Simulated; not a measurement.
# Is HgSe (F-43m) stable when the ions move?

Aim: the vibrations and stability of HgSe with thermal and zero-point motion included.

Method: DFT PBEsol, scalar-relativistic, plane waves, PAW; PAW set soft_1.

**1. Set-up**

It takes space group F-43m (No. 216, cubic). The conventional cell has a = 6.078 Å, b = 6.078 Å, c = 6.078 Å, α = 90.00°, β = 90.00°, γ = 90.00°. Nearest to Hg lie 4 Se at 2.63 Å. Nearest to Se lie 4 Hg at 2.63 Å. Farther neighbours and most contacts between anions are not listed.

Coordinates:

```cif
data_structure
_symmetry_space_group_name_H-M 'P 1'
_symmetry_Int_Tables_number 1
_cell_length_a 4.2978
_cell_length_b 4.2978
_cell_length_c 4.2978
_cell_angle_alpha 60.000
_cell_angle_beta 60.000
_cell_angle_gamma 60.000
_cell_volume 56.13
loop_
_atom_site_label
_atom_site_type_symbol
_atom_site_fract_x
_atom_site_fract_y
_atom_site_fract_z
_atom_site_occupancy
Hg1 Hg 0.00000 0.00000 0.00000 1
Se2 Se 0.25000 0.25000 0.25000 1
```

**2. Probe on a coarse mesh**

Before spending time, one coarse run tells the gap and the pressure of the starting cell.

input.yaml

```yaml
crystal:
  lattice:
    - [0.0, 3.039, 3.039]
    - [3.039, 0.0, 3.039]
    - [3.039, 3.039, 0.0]
  atoms:
    - { symbol: Hg, position: [0.0, 0.0, 0.0] }
    - { symbol: Se, position: [0.25, 0.25, 0.25] }
kpoints:
  mp_grid: { grid: [6, 6, 6] }
hamiltonian:
  xc: pbesol
  pseudopotentials: { kind: paw, paw: { folder: soft_1 }, xc_functional: pbe }
scf:
  occupations: { method: gaussian, width: 0.1 }
  lower_state_search: "off"
output:
  forces: true
  stress: true
  eigenvalues: true
```

Started as:

```console
$ dft run input.yaml --threads 8 --pin off --max-ram 16384MiB --backend cpu --events-out ev --progress --plain --runs-dir out
```

Numbers of over 12 decimals in the logs are rounded to 6 here.

Output:

```text
Engine: dft, aarch64-unknown-linux-gnu
Pseudopotentials: kind: paw
Pseudopotential: Hg, paw, valence charge 20, recommended cutoff 420 eV (normal), soft_1/Hg.paw
Pseudopotential: Se, paw, valence charge 16, recommended cutoff 420 eV (normal), soft_1/Se.paw
Functional definition: PBEsol
  exchange = pbesol_x
  correlation = pbesol_c
Crystal: 2 atoms, lattice volume = 56.133 Å³
Basis set: ecut = 420 eV, 1067 PW (Γ), exchange–correlation on 60×60×60 points (8 copies of the dense FFT grid, shifted against one another)
Bands: 22, of which v1, the nominal top of the filled ones, is band 18 counted from 1 (17 counted from 0)
Symmetry: 24 space group operations
Space group: F-43m (ITA 216), of the structure as read, at distance tolerance 3.8e-5 Å
k-points: 16 of 216 (time reversal used)
Non-local potential: Hg, projectors of the file, l = 0: 3, l = 1: 2, l = 2: 2, l = 3: 1
Non-local potential: Se, projectors of the file, l = 0: 2, l = 1: 2, l = 2: 3, l = 3: 1
PAW form: soft (Blöchl's): semilocal exchange-correlation on the pseudo side does not see the compensation charge
PAW frozen core: Hg, regenerated for the run's functional, and the local potential with it (the file was generated under x = pbe(κ = 0.804, μ = 0.219515), c = pbe(β = 0.066725))
PAW frozen core: Se, regenerated for the run's functional, and the local potential with it (the file was generated under x = pbe(κ = 0.804, μ = 0.219515), c = pbe(β = 0.066725))
PAW one-centre angular grid: Hg, 590 points (default); XC on 64 Gauss nodes
PAW one-centre angular grid: Se, 590 points (default); XC on 64 Gauss nodes
Initial density: superposition of atomic densities (chi_scale 0.1, normalization cell, long waves kept (reshape's long-wave potential 0.00 eV rms))
Initial wavefunctions: pseudopotential atomic-orbital guess
Functional: x = pbesol(κ = 0.804, μ = 0.123457), c = pbesol(β = 0.046)
SCF iter   1: F=—  HF=-19094.736469 eV  |F-HF|=—  |Δ(HF+E_count)|=         —  Δρ=3.01e-2  dr2=4.09e-1  ethr=3.10e-3  ⟨swp⟩=5.6  Hψ=1480  notcnv=0
preconditioner: auto → none  [insulator: Δε(μ)=0.717 eV  Ē_g=11.437 eV  σ=0.100 eV  W_gap=0.67  n_scr=14 (ndim 8)  ℏωp=21.0 eV  f_vac=0.177  D(μ)=0.14/eV (n_scr^D=0)  ε∞_Penn≈4.4]
SCF iter   2: F=—  HF=-19094.606145 eV  |F-HF|=—  |Δ(HF+E_count)|=   1.30e-1  Δρ=1.36e-2  dr2=8.26e-2  ethr=1.14e-3  ⟨swp⟩=2.9  Hψ=728  notcnv=0
SCF iter   3: F=—  HF=-19094.584885 eV  |F-HF|=—  |Δ(HF+E_count)|=   2.13e-2  Δρ=6.41e-3  dr2=1.22e-2  ethr=2.29e-4  ⟨swp⟩=2.2  Hψ=643  notcnv=0
SCF iter   4: F=—  HF=-19094.581840 eV  |F-HF|=—  |Δ(HF+E_count)|=   3.05e-3  Δρ=1.81e-3  dr2=9.91e-4  ethr=3.40e-5  ⟨swp⟩=2.0  Hψ=687  notcnv=0
SCF iter   5: F=—  HF=-19094.581720 eV  |F-HF|=—  |Δ(HF+E_count)|=   1.20e-4  Δρ=2.99e-4  dr2=1.86e-5  ethr=2.75e-6  ⟨swp⟩=2.4  Hψ=554  notcnv=0
SCF iter   6: F=—  HF=-19094.581722 eV  |F-HF|=—  |Δ(HF+E_count)|=   2.06e-6  Δρ=4.01e-5  dr2=4.14e-7  ethr=5.16e-8  ⟨swp⟩=2.0  Hψ=633  notcnv=0
SCF iter   7: F=-19094.581722 eV  HF=-19094.581722 eV  |F-HF|=1.27e-8  |Δ(HF+E_count)|=   3.52e-7  Δρ=7.75e-6  dr2=1.77e-8  ethr=2.78e-10  ⟨swp⟩=6.1  Hψ=1733  notcnv=0
SCF 1 converged in 7 iterations: F = -19094.581722 eV  dr2 = 1.77e-8
  greatest PAW one-centre occupation: 1.000 electrons in one spin orbital (limit 2), on the Hg atom at site 0 (counted from 0), in its partial waves of l = 0
SCF converged after 7 iterations
Free energy (F): -19094.581722 eV
Harris-Foulkes:  -19094.581722 eV  (|F-HF|=1.27e-8)
Internal energy: -19094.581007 eV  (E = F + TS)
E sigma→0 (E₀):  -19094.581365 eV
Entropy (-TS):   -0.000715 eV (-0.357 meV/atom)
Fermi energy:    8.608322 eV
--- Per-component energies (eV) ---
  E_band       = -882.240022
  E_kinetic    = 685.798656
  E_local      = -5988.407770  (includes V_loc(G=0)·N_el)
  E_nonlocal   = -265.852007
  E_hartree    = 2835.532277
  E_xc         = -292.933704
  E_vxc        = -338.613827  (∫ρ·V_xc dr)
  E_paw        = -11899.289419  (= ΣΔE_a)
  E_vpaw       = -646.231488  (= ΣTr[D̂ρ^β])
  E_aug_tail   = 0.000066  (compensation charges beyond the density's cutoff)
  E_ewald      = -4170.766268
  E_core_change = 1.337162  (= ΣΔE_core)
  E_smearing   = -0.000715  (= −TS)
  E_closure    = -0.000000  (closes the sum)
  Σ components = -19094.581722   (vs F -19094.581722, Δ=0.00e0)
--- Forces (eV/Å), atoms counted from 1 ---
  atom   1  Hg     0.00000000    -0.00000000     0.00000000
  atom   2  Se    -0.00000000    -0.00000000     0.00000000
  max |Σ_I F_I| component: 6.94e-17 eV/Å
--- Stress (GPa, compression-positive) ---
        1.543358      -0.000000      -0.000000
       -0.000000       1.543358       0.000000
       -0.000000       0.000000       1.543358
  P = ⅓ Tr σ = 1.5434 GPa (15.434 kbar)
--- Band table (eV; the first three rows and the last of 16) ---
  k-point 0: bands = [... 14 lower, 2.1486, 7.5420, 8.5779, 8.5779, 8.5779, 14.0021, 14.0021, 14.0021]
  k-point 1: bands = [... 14 lower, 2.1458, 6.2274, 8.3072, 8.3072, 9.3454, 13.5806, 14.3572, 14.3572]
  k-point 2: bands = [... 14 lower, 2.1674, 4.3456, 7.8191, 7.8191, 9.6323, 14.4628, 14.7429, 14.7429]
  k-point 15: bands = [... 14 lower, 2.7091, 3.2836, 5.8961, 6.1501, 11.9271, 12.6848, 15.7314, 16.1616]
```

It took 3.6 s on 8 threads of Arm Neoverse V1, shared host; peak memory 0.4 GiB.

Numbers from this step:

```yaml
pressure: 1.543 GPa
volume_per_atom: 28.07 Å³/atom
gap_on_the_k_mesh: 0 eV
```

The start is under 1.5 GPa at this level and looks like a metal on this mesh.

**3. Relaxation**

Phonons are second derivatives about a minimum, so cell and atoms are relaxed first, inside the symmetry of the start.

Changes to input.yaml since step 2:

```diff
@@ -9,3 +9,3 @@
 kpoints:
-  mp_grid: { grid: [6, 6, 6] }
+  mp_grid: { grid: [12, 12, 12] }
 hamiltonian:
@@ -20 +20,6 @@
   eigenvalues: true
+relax:
+  adjacent_minimum: "off"
+  f_tol: 0.005
+  max_steps: 80
+  cell: { stress_tol: 0.05 }
```

Output:

```text
[...]
Crystal: 2 atoms, lattice volume = 56.133 Å³
Basis set: ecut = 420 eV, 1067 PW (Γ), exchange–correlation on 60×60×60 points (8 copies of the dense FFT grid, shifted against one another)
Bands: 22, of which v1, the nominal top of the filled ones, is band 18 counted from 1 (17 counted from 0)
Symmetry: 24 space group operations
[...]
k-points: 72 of 1728 (time reversal used)
[...]
SCF iter   1: F=—  HF=-19094.746502 eV  |F-HF|=—  |Δ(HF+E_count)|=         —  Δρ=3.01e-2  dr2=4.13e-1  ethr=3.10e-3  ⟨swp⟩=5.5  Hψ=6667  notcnv=0
[...]
SCF iter   7: F=-19094.590248 eV  HF=-19094.590248 eV  |F-HF|=6.89e-9  |Δ(HF+E_count)|=   6.37e-7  Δρ=6.93e-6  dr2=1.46e-8  ethr=2.78e-10  ⟨swp⟩=6.3  Hψ=7799  notcnv=0
SCF 1 converged in 7 iterations: F = -19094.590248 eV  dr2 = 1.46e-8
[...]
relax step   1: F+E_penalty+E_count = -19094.59024796 eV  Δ(F+E_penalty+E_count) = +0.000e0 eV  max|allowed force component| = 5.320e-17 eV/Å  Δτ_max = 0.0000 Å  P = +1.486 GPa  Ω = 56.133 Å³  (7 SCF iters, dr2 threshold 1.00e-7 eV, accepted)
Crystal: 2 atoms, lattice volume = 58.176 Å³
Basis set: ecut = 420 eV, 1139 PW (Γ), exchange–correlation on 60×60×60 points (8 copies of the dense FFT grid, shifted against one another)
[...]
iter 1 solved again at ethr=7.16e-7 eV; its pass at ethr=3.10e-3 eV (dr2=2.58e-4 eV) is discarded
[...]
SCF iter   5: F=-19094.596100 eV  HF=-19094.596100 eV  |F-HF|=1.32e-8  |Δ(HF+E_count)|=   6.72e-9  Δρ=8.12e-6  dr2=2.45e-8  ethr=5.56e-10  ⟨swp⟩=5.2  Hψ=7093  notcnv=0
SCF 2 converged in 5 iterations: F = -19094.596100 eV  dr2 = 2.45e-8
relax step   2: F+E_penalty+E_count = -19094.59609953 eV  Δ(F+E_penalty+E_count) = -5.852e-3 eV  max|allowed force component| = 7.806e-18 eV/Å  Δτ_max = 0.0000 Å  P = -0.442 GPa  Ω = 58.176 Å³  energy of the carried Pulay correction = -3.625e-4 eV  (5 SCF iters, dr2 threshold 2.00e-7 eV, accepted)
Crystal: 2 atoms, lattice volume = 57.694 Å³
[...]
SCF iter   4: F=-19094.596889 eV  HF=-19094.596889 eV  |F-HF|=8.42e-9  |Δ(HF+E_count)|=   1.26e-7  Δρ=5.24e-6  dr2=1.59e-8  ethr=5.56e-10  ⟨swp⟩=5.9  Hψ=7466  notcnv=0
SCF 3 converged in 4 iterations: F = -19094.596889 eV  dr2 = 1.59e-8
relax step   3: F+E_penalty+E_count = -19094.59688945 eV  Δ(F+E_penalty+E_count) = -7.899e-4 eV  max|allowed force component| = 1.128e-17 eV/Å  Δτ_max = 0.0000 Å  P = -0.024 GPa  Ω = 57.694 Å³  energy of the carried Pulay correction = -2.783e-4 eV  (4 SCF iters, dr2 threshold 2.00e-7 eV, accepted)
[...]
SCF iter   7: F=-19094.597154 eV  HF=-19094.597154 eV  |F-HF|=6.18e-11  |Δ(HF+E_count)|=  3.13e-10  Δρ=1.66e-7  dr2=1.84e-11  ethr=1.00e-12  ⟨swp⟩=4.3  Hψ=8387  notcnv=0
SCF 4 converged in 7 iterations: F = -19094.597154 eV  dr2 = 1.84e-11
relax step   4: F+E_penalty+E_count = -19094.59715436 eV  Δ(F+E_penalty+E_count) = -2.649e-4 eV  max|allowed force component| = 1.706e-17 eV/Å  Δτ_max = 0.0000 Å  P = -0.027 GPa  Ω = 57.694 Å³  stress off target by 2.71e-2 GPa  SCF on the basis re-selected at this cell (its energy is not comparable with the rows above)  (7 SCF iters)
basis re-selected at this cell: Δ(F+E_penalty+E_count) = -2.649e-4 eV, ΔP = -0.003 GPa vs the last step (what re-selecting the basis moved, of the pressure what is left beyond the Pulay correction that the steps carried, after the strain that the cell walked since its last selection, with what the two solves' SCF thresholds leave and, on support functions, any second-order correction that the steps lacked; it is no m [...]
SCF converged after 7 iterations
Free energy (F): -19094.597154 eV
[...]
Internal energy: -19094.596993 eV  (E = F + TS)
E sigma→0 (E₀):  -19094.597074 eV
Entropy (-TS):   -0.000161 eV (-0.081 meV/atom)
Fermi energy:    8.192614 eV
[...]
--- Stress (GPa, compression-positive) ---
       -0.027097      -0.000000      -0.000000
       -0.000000      -0.027097       0.000000
       -0.000000       0.000000      -0.027097
  P = ⅓ Tr σ = -0.0271 GPa (-0.271 kbar)
--- Band table (eV; the first three rows and the last of 72) ---
  k-point 0: bands = [... 14 lower, 1.8183, 7.0601, 8.1241, 8.1241, 8.1241, 13.5868, 13.5868, 13.5868]
  k-point 1: bands = [... 14 lower, 1.8170, 6.6162, 8.0534, 8.0534, 8.4476, 13.3571, 13.6865, 13.6865]
  k-point 2: bands = [... 14 lower, 1.8158, 5.7994, 7.8685, 7.8685, 8.8765, 13.1504, 13.9284, 13.9284]
  k-point 71: bands = [... 14 lower, 2.3934, 2.9345, 5.4830, 5.7781, 11.6343, 13.1723, 14.0964, 15.4720]
--- Relaxed structure (3 steps of the walk, 3 accepted, 1 SCFs on fresh bases) ---
  F+E_penalty+E_count = -19094.59715436 eV   max|allowed force component| = 1.706e-17 eV/Å   (the final SCF, on the basis selected at the relaxed cell)
  cell:  # Å, volume = 57.6945 Å³
    - [0, 3.066913, 3.066913]
    - [3.066913, 0, 3.066913]
    - [3.066913, 3.066913, 0]
  atoms:
    - { symbol: Hg, position: [0, 0, 0] }
    - { symbol: Se, position: [0.25, 0.25, 0.25] }
```

It took 5.7 s on 8 threads; peak memory 0.53 GiB; 40 s of CPU time.

The steps of the relaxation:

```csv
step,energy less that of the first step (eV),largest force component (eV/Å),pressure (GPa),volume (Å³)
1,0.0000,0.0000,1.49,56.13
2,-0.0059,0.0000,-0.44,58.18
3,-0.0066,0.0000,-0.02,57.69
4*,-0.0069,0.0000,-0.03,57.69
```

Relaxation steps marked * repeat the geometry before them on a plane-wave basis chosen anew for their cell, so energy and pressure can jump there.

Forces are held to the 24 operations that the run works with; a distortion that breaks them can't arise in this run.

```csv
"conventional cell, symmetrised",before,after,change
a (Å),6.078,6.134,+0.9 %
b (Å),6.078,6.134,+0.9 %
c (Å),6.078,6.134,+0.9 %
volume (Å³/atom),28.07,28.85,+2.8 %
```

The relaxed structure:

```
Hg Se
1.0
     0.00000    3.06691    3.06691
     3.06691    0.00000    3.06691
     3.06691    3.06691    0.00000
Hg Se
1 1
Direct
  0.00000 0.00000 0.00000
  0.25000 0.25000 0.25000
```

This step gave:

| Quantity | Value |
| --- | --- |
| pressure | -0.02710 GPa |
| volume per atom | 28.85 Å³/atom |

The relaxation ends with a pressure of -0.03 GPa.

**4. Relaxing to small residual forces and stress**

The relaxation is repeated with tighter thresholds on force and stress, since phonons are sensitive to what is left; a change of mesh or smearing in the input moves the cell too.

input.yaml, the sections that differ from step 3:

```yaml
crystal:
  lattice:
    - [0.0, 3.0669128388, 3.0669128388]
    - [3.0669128388, 0.0, 3.0669128388]
    - [3.0669128388, 3.0669128388, 0.0]
  atoms:
    - { symbol: Hg, position: [0.0, 0.0, 0.0] }
    - { symbol: Se, position: [0.25, 0.25, 0.25] }
scf:
  occupations: { method: methfessel_paxton, width: 0.2 }
  lower_state_search: "off"
relax:
  adjacent_minimum: "off"
  f_tol: 0.001
  max_steps: 60
  cell: { stress_tol: 0.01 }
# kpoints, hamiltonian, output: as in step 3
```

Output:

```text
[...]
Crystal: 2 atoms, lattice volume = 57.694 Å³
Basis set: ecut = 420 eV, 1139 PW (Γ), exchange–correlation on 60×60×60 points (8 copies of the dense FFT grid, shifted against one another)
Bands: 22, of which v1, the nominal top of the filled ones, is band 18 counted from 1 (17 counted from 0)
Symmetry: 24 space group operations
[...]
k-points: 72 of 1728 (time reversal used)
[...]
k-point 71: bands = [... 14 lower, 2.4013, 2.9405, 5.4893, 5.7853, 11.6455, 13.1813, 14.1063, 15.4808]
--- Relaxed structure (3 steps of the walk, 3 accepted, 1 SCFs on fresh bases) ---
[...]
cell:  # Å, volume = 57.6608 Å³
    - [0, 3.066316, 3.066316]
    - [3.066316, 0, 3.066316]
    - [3.066316, 3.066316, 0]
  atoms:
    - { symbol: Hg, position: [0, 0, 0] }
    - { symbol: Se, position: [0.25, 0.25, 0.25] }
[key lines of the parts left out:]
SCF converged after 4 iterations
Free energy (F): -19094.596781 eV
Fermi energy:    8.181991 eV
P = ⅓ Tr σ = -0.0000 GPa (-0.000 kbar)
```

Run time: 5.3 s. Hardware: 8 threads; peak memory 0.52 GiB.

Little changed from the start: no atom moved by 0.005 Å and no cell edge by 0.1 %.

Numbers from this step:

| Item | Value |
| --- | --- |
| pressure | -1.51e-7 GPa |
| volume per atom | 28.83 Å³/atom |

The residual pressure is -1.5e-7 GPa, small enough for phonons.

**5. An input with a fault**

This input was changed on purpose, to see how the program answers.

input.yaml

```yaml
crystal:
  lattice:
    - [0.0, 3.0663156555, 3.0663156555]
    - [3.0663156555, 0.0, 3.0663156555]
    - [3.0663156555, 3.0663156555, 0.0]
  atoms:
    - { symbol: Hg, position: [0.0, 0.0, 0.0] }
    - { symbol: Se, position: [0.25, 0.25, 0.25] }
kpoints:
  mp_grid: { grid: [7, 7, 7] }
hamiltonian:
  xc: pbesol
  pseudopotentials: { kind: paw, paw: { folder: soft_1 }, xc_functional: pbe }
scf:
  occupations: { method: methfessel_paxton, width: 0.2 }
  lower_state_search: "off"
  max_iter: 100
output:
  eigenvalues: true
phonons:
  supercell: [7, 7, 7]
  self_consistent: { temperatures: [300] }
```

Output:

```text
Error: invalid value for `phonons.supercell`: the supercell has 686 atoms, and phonons.self_consistent takes at most 256; repeat the cell less often, or remove the block
```

It took 0.13 s on 8 threads; peak memory 0.11 GiB.

The input was rejected at the start.

The program's message: “Error: invalid value for `phonons.supercell`: the supercell has 686 atoms, and phonons.self_consistent takes at most 256; repeat the cell less often, or remove the block”

The fault put into the input: a supercell of over 256 atoms.

**6. Results**

- phonons at temperature: not obtained

The sampling at temperature was not started, because a trial frame showed that it would not fit the time allowed; the session ends with the prepared cell.

[Logs are printed without paths, hosts, clocks, repeated set-up lines and the standing remarks that a program may print on its own settings, such as how far it seeks lower states.]

[Hosts, paths, dates, database ids (printed as entryN), source tags and the programs' standing remarks are cut or masked in the printed files.]

[A step with changed settings may run another functional than the one named; its input shows which.]
